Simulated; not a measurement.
# Where Br_O puts its levels in the gap of SnO2 (P4_2/mnm)

Aim: at which Fermi levels does Br_O in SnO2 (P4_2/mnm) change its charge? The model is a cell of 72 host atoms with 1 O taken out and 1 Br put in.

Main program and level: unnamed code; place-levels on PBEsol runs: charge-transition levels and formation energies with image-charge correction and potential alignment at the atomic sites; PAW set soft_1.

**What experiment says.**

“Study on the Photocatalytic Properties of Flower-Shaped SnO2” (2022, pmc:9565917) quotes from earlier work for SnO2, rutile (bulk crystal): band gap (experimental gap quoted from earlier work) 3.6 eV [literature value quoted in passing in the paper's theory part; sample, method and …].

## 1. The structure

The cell holds 72 atoms: 24 Sn, 47 O and 1 Br. Its edges and angles: a = 9.537 Å, b = 9.538 Å, c = 9.634 Å, α = 90.0°, β = 90.0°, γ = 90.0°. It derives from SnO2 (space group P4_2/mnm). Nearest the centre at fractional (0.403, 0.597, 0.500): Br28 at 0.00 Å, Sn25 at 2.07 Å, Sn68 at 2.07 Å, Sn62 at 2.07 Å, O47 at 2.61 Å, O69 at 2.92 Å, O63 at 2.92 Å, O33 at 2.92 Å.

Coordinates:

```xyz
72
Lattice="9.5366 0.0000 0.0000 0.0000 9.5379 0.0000 0.0000 0.0000 9.6341" Properties=species:S:1:pos:R:3 pbc="T T T"
Sn    2.3841    2.3845    1.6057
Sn    0.0000    0.0000    0.0000
O     1.4603    1.4609    0.0000
O     3.8444    0.9235    1.6057
O     0.9239    3.8454    1.6057
O     3.3080    3.3080    0.0000
Sn    2.3841    2.3845    4.8171
Sn    0.0000    0.0000    3.2114
O     1.4603    1.4609    3.2114
O     3.8444    0.9235    4.8171
O     0.9239    3.8454    4.8171
O     3.3080    3.3080    3.2114
Sn    2.3841    2.3845    8.0284
Sn    0.0000    0.0000    6.4228
O     1.4603    1.4609    6.4228
O     3.8444    0.9235    8.0284
O     0.9239    3.8454    8.0284
O     3.3080    3.3080    6.4228
Sn    2.3841    7.1534    1.6057
Sn    0.0000    4.7689    0.0000
O     1.4603    6.2299    0.0000
O     3.8444    5.6925    1.6057
O     0.9239    8.6143    1.6057
O     3.3080    8.0770    0.0000
Sn    2.3841    7.1534    4.8171
Sn    0.0000    4.7689    3.2114
O     1.4603    6.2299    3.2114
Br    3.8444    5.6925    4.8171
O     0.9239    8.6143    4.8171
O     3.3080    8.0770    3.2114
Sn    2.3841    7.1534    8.0284
Sn    0.0000    4.7689    6.4228
O     1.4603    6.2299    6.4228
O     3.8444    5.6925    8.0284
O     0.9239    8.6143    8.0284
O     3.3080    8.0770    6.4228
Sn    7.1524    2.3845    1.6057
Sn    4.7683    0.0000    0.0000
O     6.2286    1.4609    0.0000
O     8.6127    0.9235    1.6057
O     5.6921    3.8454    1.6057
O     8.0763    3.3080    0.0000
Sn    7.1524    2.3845    4.8171
Sn    4.7683    0.0000    3.2114
O     6.2286    1.4609    3.2114
O     8.6127    0.9235    4.8171
O     5.6921    3.8454    4.8171
O     8.0763    3.3080    3.2114
Sn    7.1524    2.3845    8.0284
Sn    4.7683    0.0000    6.4228
O     6.2286    1.4609    6.4228
O     8.6127    0.9235    8.0284
O     5.6921    3.8454    8.0284
O     8.0763    3.3080    6.4228
Sn    7.1524    7.1534    1.6057
Sn    4.7683    4.7689    0.0000
O     6.2286    6.2299    0.0000
O     8.6127    5.6925    1.6057
O     5.6921    8.6143    1.6057
O     8.0763    8.0770    0.0000
Sn    7.1524    7.1534    4.8171
Sn    4.7683    4.7689    3.2114
O     6.2286    6.2299    3.2114
O     8.6127    5.6925    4.8171
O     5.6921    8.6143    4.8171
O     8.0763    8.0770    3.2114
Sn    7.1524    7.1534    8.0284
Sn    4.7683    4.7689    6.4228
O     6.2286    6.2299    6.4228
O     8.6127    5.6925    8.0284
O     5.6921    8.6143    8.0284
O     8.0763    8.0770    6.4228
```

Screening for the image-charge correction: ε∞ = (4.60, 4.60, 4.91), ε0 = (13.48, 13.48, 10.41), from a response run on this crystal (DFPT, PBEsol) at that run's own cell.

The cell's shortest repeat is 9.5 Å.

## 2. What was run first

Levels follow from differences of total energies between charge states, each relaxed by itself.

Random displacements of about 0.05 Å break the site symmetry at the start, so that the relaxation can reach a distorted minimum if there is one. Forces are taken at one point at (¼, ¼, ¼). The cell holds 1 electron fewer than the neutral one, with a uniform background that keeps it neutral on the whole.

The sampling was tested on the host first: at the k-points planned (1x1x1 shifted 0.25 0.25 0.25) its energy lies 0.000 eV an atom from the dense-mesh value, under the bound of 0.02 eV set for this test; that bounds the host's error, not the defect's.

One state's input; the others differ in charge, spin, start and seed, and in occupations where the table says so.

qp1.relax/input.yaml

```yaml
crystal:
  lattice:
    - [4.76829321, 0.0, 0.0]
    - [0.0, 4.76893569, 0.0]
    - [0.0, 0.0, 3.21137958]
  atoms:
    - { symbol: Sn, position: [0.5, 0.5, 0.5] }
    - { symbol: Sn, position: [0.0, 0.0, 0.0] }
    - { symbol: O, position: [0.3062512, 0.30634092, 0.0] }
    - { symbol: O, position: [0.8062512, 0.19365908, 0.5] }
    - { symbol: O, position: [0.1937488, 0.80634092, 0.5] }
    - { symbol: O, position: [0.6937488, 0.69365908, 0.0] }
  supercell: [2, 2, 3]
  defects: [{ substitution: { at: 27, symbol: Br } }]
total_charge: 1
basis:
  ecutwfc: 420
  xc_grid: 2
hamiltonian:
  xc: pbesol
  pseudopotentials: { kind: paw, paw: { folder: soft_1 }, xc_functional: pbe }
kpoints:
  mp_grid: { grid: [1, 1, 1], shift: [0.25, 0.25, 0.25] }
scf:
  occupations: { method: fixed }
  max_iter: 60
output:
  forces: true
  charged_corrections: { epsilon: [4.6, 4.6, 4.91], static_epsilon: [13.48, 13.48, 10.41] }
relax:
  f_tol: 0.02
  max_steps: 80
  random_displacement: { amplitude: 0.05, seed: 1448 }
checkpoint:
  write: "../qp1.relax.run"
  compress: false
  write_wavefunctions: true
  write_every: 100000
```

Launch:

```console
> dft run input.yaml --threads 4 --pin off --max-ram 7536MiB --backend cpu --events-out ev --progress --plain --runs-dir out
```

Defect states can disperse in a cell of this size, so the energy is taken again at a 2×2×2 shifted mesh, on the relaxed structure.

The run of this state that the levels use, under PBEsol:

qp1.point/input.yaml

```yaml
crystal:
  checkpoint: "../qp1.relax.run"
  host: checkpoint
total_charge: 1
basis:
  ecutwfc: 420
  xc_grid: 2
hamiltonian:
  xc: pbesol
  pseudopotentials: { kind: paw, paw: { folder: soft_1 }, xc_functional: pbe }
kpoints:
  mp_grid: { grid: [2, 2, 2], shift: [0.5, 0.5, 0.5] }
scf:
  occupations: { method: fermi_dirac, width: 0.01 }
  max_iter: 60
output:
  forces: true
  eigenvalues: true
  charged_corrections:
    epsilon: [4.6, 4.6, 4.91]
    static_epsilon: [13.48, 13.48, 10.41]
    defect_position: [0.403126, 0.59683, 0.5]
  eigenstates: { localisation: true }
  populations: true
  band_densities: [{ bands: [v1, v1] }, { bands: [c1, c1] }]
  write_density: true
  write_potential: true
  volumetric_format: npy
checkpoint:
  read: "../qp1.relax.run"
  write: "../qp1.point.run"
  compress: false
  write_wavefunctions: false
  write_every: 100000
```

Relaxations under PBEsol at one point at (¼, ¼, ¼); times on 4 threads of Intel Xeon Platinum 8223CL at 3.00GHz (Skylake/Cascade Lake), shared host:

```
charge  moment (μB)  occupations    outcome  steps  largest displacement against the far atoms (Å)     time
     0            1        fixed  converged      8                                            0.51  2.9 min
    +1            0        fixed  converged      8                                            0.53     93 s
```

Single points under PBEsol at a 2×2×2 shifted mesh; times on 4 threads of Intel Xeon Platinum 8223CL at 3.00GHz (Skylake/Cascade Lake), shared host:

```csv
charge,moment (μB),occupations,outcome,time
0,1,fermi-dirac,converged,3.3 min
+1,0,fermi-dirac,converged,85 s
```

Distances (Å) from Br28 to the nearest atoms after relaxation with PBEsol:

| charge | moment (μB) | 1. | 2. | 3. | 4. | 5. | 6. |
| --- | --- | --- | --- | --- | --- | --- | --- |
| 0 | 1 | Sn 2.43 | Sn 2.50 | Sn 2.50 | O 2.78 | O 2.78 | O 2.79 |
| +1 | 0 | Sn 2.44 | Sn 2.50 | Sn 2.50 | O 2.77 | O 2.77 | O 2.78 |

## 3. place-levels, PBEsol

A charged cell interacts with its images and the background, and its potential has another zero than the host's. place-levels removes the first by a point-charge model, screened by the static dielectric constant since the ions have relaxed around the charge, and the second by comparing potentials at atoms far from the defect.

The host is a run of the defect-free crystal in the same cutoffs, grids and k-points, so that basis and sampling errors cancel in part in the differences. The host is run in a cell of 6 atoms on a matching mesh. Its band edges are searched through the zone by a band path, so the gap is smaller than, or equal to, that on the mesh. Chemical potentials are energies per atom of O (O2 molecule) and Br (solid Br2 (Cmce)), run with the same functional and cutoff.

levels.point.yaml

```yaml
host:
  run: host.point.run
states: [q0_M1.point.run, qp1.point.run]
geometry_from:
  q0_M1.point.run: q0_M1.relax.run
  qp1.point.run: qp1.relax.run
  host.point.run: host.relax.run
chemical_potentials:
  O:
    energy: -558.291301
    dataset: <sha256 of the dataset>
  Br:
    energy: -2736.484622
    dataset: "<sha256 of the dataset>"
epsilon: [4.6, 4.6, 4.91]
static_epsilon: [13.48, 13.48, 10.41]
vertical:
  - { from: qp1.point.run, to: qp1.point_neutral.run }
```

Launch:

```console
> dft place-levels levels.point.yaml -- --threads 4 --pin off --max-ram 7536MiB
```

Numbers of over 12 decimals in the logs are rounded to 6 here.

Log:

```text
[... repeated set-up lines and file paths are left out, and long positions are rounded to six places ...]
(+1/0) 0.932 eV above the valence edge (+1.908 eV without the band-filling correction), in the conduction band
formation energy of charge +1: +3.487 eV with the Fermi level at the valence edge
formation energy of charge 0: +4.419 eV with the Fermi level at the valence edge
vertical +1 to 0: no energy, since no alignment is typed
  the change from vertical[0].from (qp1.point.run) to vertical[0].to (qp1.point_neutral.run): by its potential at epsilon [4.6, 4.6, 4.91] it stands at 0.263 0.557 0.501, with an rms radius of about 7.0 Å (4.2 4.1 3.9 Å across the planes of the cell's [...]
  edges by pbesol, gap 0.924 eV; the host is sampled to repeats of 26.98 Å
  the defect's cells are sampled to repeats of 26.98 Å, like sampling
  charge +1: -171902.6994 eV with its correction of +0.387 eV, at epsilon [13.48, 13.48, 10.41], aligned at sites: +0.2159 eV, mean over 39 atomic sites at or beyond 4.77 Å from the defect at [0.4031, 0.5968, 0.5000], with +0.000000 for the charge's moments [...]
  charge 0: +0.000 eV for its dipole among its images, +0.000 omitted
  of states[1] (qp1.point.run): it parts from the run at its places by a charge that spreads by about 4.2 Å along one vector (1.7 Å or more is wide), by its potential at epsilon [4.6, 4.6, 4.91], taken for that of held ions (one typed too small widens it), [...]
  of states[0] (q0_M1.point.run): a band-filling correction moves a carrier to the host's band edge, which changes its energy by -0.976 eV; its displacements don't fall off away from the defect: farther atoms stand 0.072 Å off the host's places. [...]
  of vertical[0].from (qp1.point.run): its displacements don't fall off away from the defect: farther atoms stand 0.07 Å off the host's places. [...]
  of vertical[0].to (qp1.point_neutral.run): its displacements don't fall off away from the defect: farther atoms stand 0.07 Å off the host's places. [...]
```

Elapsed: 0.26 s, on 4 threads of Intel Xeon Platinum 8223CL at 3.00GHz (Skylake/Cascade Lake), shared host.

Under PBEsol the gap is 0.92 eV, (+1/0) 0.93 (outside the gap) (with band filling) eV.

Levels between the charges placed, in eV above the valence top:

|  | gap (eV) | (+1/0) |
| --- | --- | --- |
| PBEsol | 0.92 | 0.93 |

Corrections by state:

| charge | moment (μB) | image terms and alignment (eV) | band filling (eV) | ε used | over the lowest of its charge, as the program ranks them, band filling apart (eV) |
| --- | --- | --- | --- | --- | --- |
| +1 | 0.0 | 0.387 | - | principal values (10.41, 13.48, 13.48) | 0.000 |
| 0 | 1.0 | 0.000 | -0.976 | - | 0.000 |

The charged structures listed were also run neutral, and place-levels reads from each pair, by the potential or the spins, how wide the charge is by which they differ; that can be the carrier of either run.

```
charge  rms radius (Å)  spread where it is widest against the cell (Å)  wide from (Å)  reading
    +1             7.0                                            4.16           1.65     wide
```

The neutral runs of these pairs need not share the spin of the lowest neutral state, and very wide values only mean spread over the cell.

From the program's caveats on the states, each cut to its opening words:

- charge +1: it parts from the run at its places by a charge that spreads by about 4.2 Å along one vector (1.7 Å or more is wide), by its potential at epsilon [4.6, 4.6, [...]
- charge +1: its displacements don't fall off away from the defect: farther atoms stand 0.07 Å off the host's places
- charge 0 (1 μB): a band-filling correction moves a carrier to the host's band edge, which changes its energy by -0.976 eV
- charge 0 (1 μB): its displacements don't fall off away from the defect: farther atoms stand 0.072 Å off the host's places

The host's formation energy from the elements is -1.738 eV per atom; it sets how far the chemical potentials can move.

Formation energies (eV), O-rich (Δμ(O) = 0.00 eV, Δμ(Sn) = -5.21 eV, Δμ(Br) = 0.00 eV):

```
charge  Fermi level at the valence top  at the conduction bottom
    +1                            3.49                      4.41
     0                            4.42                      4.42
```

Formation energies (eV), Sn-rich (Δμ(Sn) = 0.00 eV, Δμ(O) = -2.61 eV, Δμ(Br) = 0.00 eV):

| charge | Fermi level at the valence top | at the conduction bottom |
| --- | --- | --- |
| +1 | 0.88 | 1.80 |
| 0 | 1.81 | 1.81 |

## 4. The same at the relaxations' own k-points

The relaxations' own energies give the levels at their sampling, for comparison.

levels.relax_mesh.yaml

```yaml
host:
  run: host.relax.run
states: [q0_M1.relax.run, qp1.relax.run]
chemical_potentials:
  O:
    energy: -558.291301
    dataset: <sha256 of the dataset>
  Br:
    energy: -2736.484622
    dataset: "<sha256 of the dataset>"
```

Launch:

```console
> dft place-levels levels.relax_mesh.yaml -- --threads 4 --pin off --max-ram 7536MiB
```

Log:

```text
[...]
formation energy of charge +1: +3.489 eV with the Fermi level at the valence edge
formation energy of charge 0: +4.421 eV with the Fermi level at the valence edge
  edges by pbesol, gap 0.924 eV; the host is sampled to repeats of 13.49 Å
[... the lines on each state left out ...]
```

Elapsed: 0.1 s, on 4 threads.

Levels between neighbouring charges, in eV above the valence top:

|  | gap (eV) | (+1/0) |
| --- | --- | --- |
| one point at (¼, ¼, ¼) | 0.92 | 0.93 |
| a 2×2×2 shifted mesh | 0.92 | 0.93 |

Going from one point at (¼, ¼, ¼) to a 2×2×2 shifted mesh moves formation energies against the elements by up to 0.00 eV; band-filling terms, which differ between samplings, are in these energies.

## 5. place-levels, r2SCAN

r2SCAN on the same structure is run to see how far the result rests on the functional, though not on the errors that semilocal functionals share; the sampling changes too, to one point at (¼, ¼, ¼), so differences hold both changes.

qp1.r2scan/input.yaml

```yaml
crystal:
  checkpoint: "../qp1.relax.run"
  host: checkpoint
total_charge: 1
basis:
  ecutwfc: 500
  xc_grid: 2
hamiltonian:
  xc: r2scan
  pseudopotentials: { kind: paw, paw: { folder: soft_1 } }
kpoints:
  mp_grid: { grid: [1, 1, 1], shift: [0.25, 0.25, 0.25] }
scf:
  occupations: { method: fermi_dirac, width: 0.01 }
  max_iter: 60
output:
  forces: true
  eigenvalues: true
  charged_corrections:
    epsilon: [4.6, 4.6, 4.91]
    static_epsilon: [13.48, 13.48, 10.41]
    defect_position: [0.403126, 0.59683, 0.5]
checkpoint:
  write: "../qp1.r2scan.run"
  compress: false
  write_wavefunctions: false
  write_every: 100000
```

Wall time 30 s (4 threads); peak memory 2.6 GiB.

levels.r2scan.yaml

```yaml
host:
  run: host.r2scan.run
states: [q0_M1.r2scan.run, qp1.r2scan.run]
geometry_from:
  q0_M1.r2scan.run: q0_M1.relax.run
  qp1.r2scan.run: qp1.relax.run
  host.r2scan.run: host.relax.run
chemical_potentials:
  O:
    energy: -565.989614
    dataset: <sha256 of the dataset>
  Br:
    energy: -2792.869391
    dataset: "<sha256 of the dataset>"
```

Launch:

```console
> dft place-levels levels.r2scan.yaml -- --threads 4 --pin off --max-ram 7536MiB
```

Log:

```text
[...]
formation energy of charge +1: +3.620 eV with the Fermi level at the valence edge
formation energy of charge 0: +5.335 eV with the Fermi level at the valence edge
  edges by r2scan, gap 1.705 eV; the host is sampled to repeats of 13.49 Å
[... the lines on each state left out ...]
```

Run time: 0.18 s. Hardware: 4 threads.

Under r2SCAN the gap is 1.70 eV, (+1/0) 1.71 (outside the gap) (with band filling) eV.

## 6. The ladder

Levels between neighbouring charges, in eV above each run's own valence top:

```
                                        gap (eV)  (+1/0)  CPU time a state at this stage (restarts are quicker than cold starts)
            PBEsol, 2×2×2 shifted mesh      0.92    0.93                                                                 8.9 min
r2SCAN on PBEsol structures, (¼, ¼, ¼)      1.70    1.71                                                                 3.3 min
```

## 7. Outcome

| Quantity | Value |
| --- | --- |
| gap of the host | 0.92 eV (PBEsol) |
| level (plus 1/0) | 0.93 eV above the valence top, past the conduction bottom (1.91 eV above the valence top without the band-filling term) |
| lowest of the charges placed, just above the valence top (0.02 eV) | +1 |
| lowest of the charges placed, just below the conduction bottom (0.02 eV) | +1 |
| lowest formation energy at mid-gap of the charges run, O-rich | 3.95 eV |
| lowest formation energy at mid-gap of the charges run, Sn-rich | 1.34 eV |

Of the charges placed (0 and +1), +1 is the lowest from 0.02 eV above the valence top to 0.02 eV below the conduction bottom, a gap of 0.92 eV. Charges above +1 and below 0 were not placed, so these runs say nothing of levels that involve them. States placed: +1 at 0 μB; 0 at 1 μB. Other spin states or structures, where not listed, weren't placed. The program finds carriers beyond a band edge of the host and adds a band-filling term at charge 0 (-0.98 eV); steps to such a charge show no bound level, and a defect level inside a band would be read the same way. Br is taken at its element; compounds, which aren't counted here, bound the chemical potentials and would shift these formation energies. Going from one point at (¼, ¼, ¼) to a 2×2×2 shifted mesh moves formation energies against the elements by up to 0.00 eV; band-filling terms, which differ between samplings, are in these energies. Keep in mind: PBEsol makes the gap too small and tends to spread out bound carriers; where a gas molecule sets a chemical potential or the host's formation energy, its binding is uncorrected; spin–orbit coupling, which can matter with heavy atoms, is left out.

Comparison with the measured values:

| quantity | measured | PBEsol | r2SCAN |
| --- | --- | --- | --- |
| band gap (least gap of the host) (eV) | 3.6 | 0.92 (-2.68 eV) | 1.70 (-1.90 eV) |

Measured values from pmc:9565917 (2022).

**Verdict.** For the band gap, of the levels listed nearest comes r2SCAN (-1.90 eV) and farthest PBEsol (-2.68 eV). Local and semilocal functionals usually give gaps below the measured ones. Spin-orbit coupling, left out here, can change the gap with such heavy elements. Zero-point and thermal motion shift the measured gap.

[Logs are printed without paths, hosts, clocks, repeated set-up lines and the standing remarks that a program may print on its own settings, such as how far it seeks lower states.]

[Hosts, paths, dates, database ids (printed as entryN), source tags and the programs' standing remarks are cut or masked in the printed files.]

[Where a table of states has a column of steps, it counts the stored structures, which are thinned; the runs took as many ionic steps or more.]

[A defect's name tells the site on which it was built; relaxed atoms can leave that site.]

[For some hosts the program warned that the k-mesh of the response run may be too coarse for force constants and the static dielectric constant; such warnings are not shown here.]
